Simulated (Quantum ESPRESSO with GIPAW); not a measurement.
# Al4C3: which site gives which 13C line?

The values are calculated: DFT, PBEsol, plane-wave PAW (pslibrary 1.0.0 recipes), scalar-relativistic, GIPAW shieldings (Quantum ESPRESSO with GIPAW, a patched development version). To turn shieldings into shifts, lines fitted to measured solids are used. 13C: δ = (162.2 − σ), zero at TMS, fitted to 5 measured values, from C, Li2CO3, MgCO3, Na2CO3 and SiC, with a scatter of 0.85 ppm r.m.s., on σ without the shape term. Kinds of site that fitted badly were split off after the misses were seen, so the scatter is that of the points kept. Spans are on the shift scale.

```
CELL_PARAMETERS angstrom
1.66450 0.96100 8.32667
-1.66450 0.96100 8.32667
0.00000 -1.92200 8.32667
ATOMIC_POSITIONS crystal
Al 0.70650 0.70650 0.70650
Al 0.29350 0.29350 0.29350
Al 0.87006 0.87006 0.87006
Al 0.12994 0.12994 0.12994
C 0.00000 0.00000 0.00000
C 0.78330 0.78330 0.78330
C 0.21670 0.21670 0.21670
```

The cell is an entry of the Crystallography Open Database; it need not be the form that is stable at ambient conditions. The coordinates shown are those after relaxation (atoms relaxed).

The C sites:

```csv
site,atom no.,atoms in cell,site symmetry,surroundings,bonds (Å)
C(1),5,1,-3m,CAl6,2.164
C(2),6,2,3m,CAl5,1.92 to 2.17
```

The lines, in order of position:

```csv
line,δ_iso (ppm),relative area,span (ppm),skew
A,59.7,1,36.6,1.00
B,43.9,2,1.8,1.00
```

Simulated spectrum: 13C MAS at 40 kHz, 11.7 T (125.3 MHz), lines broadened by 0.8 ppm; rigid lattice, with dipolar and J couplings left out. Lines over 1.5 % of the strongest (ppm: area): 59.7: 0.50, 43.9: 1.00.

**Question.** Which site gives which line?

A: A is C(1) (CAl6); B is C(2) (CAl5). The areas settle A and B, whose multiplicities are unique. The bonded neighbours set the region: A with Al6; B with Al5.

Wall times in the study that this comes from, which may hold more runs than are used here (PBEsol, Al4C3, 7 atoms), all on 4 MPI ranks of Arm Neoverse V2, shared host:

| program | run | k-mesh | cutoff | wall time |
| --- | --- | --- | --- | --- |
| Quantum ESPRESSO's pw.x | SCF | 7×7×7 | 55 Ry | 87 s |
| Quantum ESPRESSO's pw.x | relaxation of atoms | 8×8×8 | 50 Ry | 11 min |
| Quantum ESPRESSO's pw.x | SCF | 10×10×10 | 55 Ry | 6.2 min |
| Quantum ESPRESSO's gipaw.x | NMR shieldings | 10×10×10 | 55 Ry | 48 min |

Each time is that of one step. Some steps read the files of earlier runs, which need not all be listed here.

[Banner, clock, file and message-heading lines were taken out of the pw.x and gipaw.x logs.]

[Logs are printed without paths, hosts, clocks, repeated set-up lines and the standing remarks that a program may print on its own settings, such as how far it seeks lower states.]

[Hosts, paths, dates, database ids (printed as entryN), source tags and the programs' standing remarks are cut or masked in the printed files.]

[This study's Quantum ESPRESSO runs used a patched development version (8.0dev).]
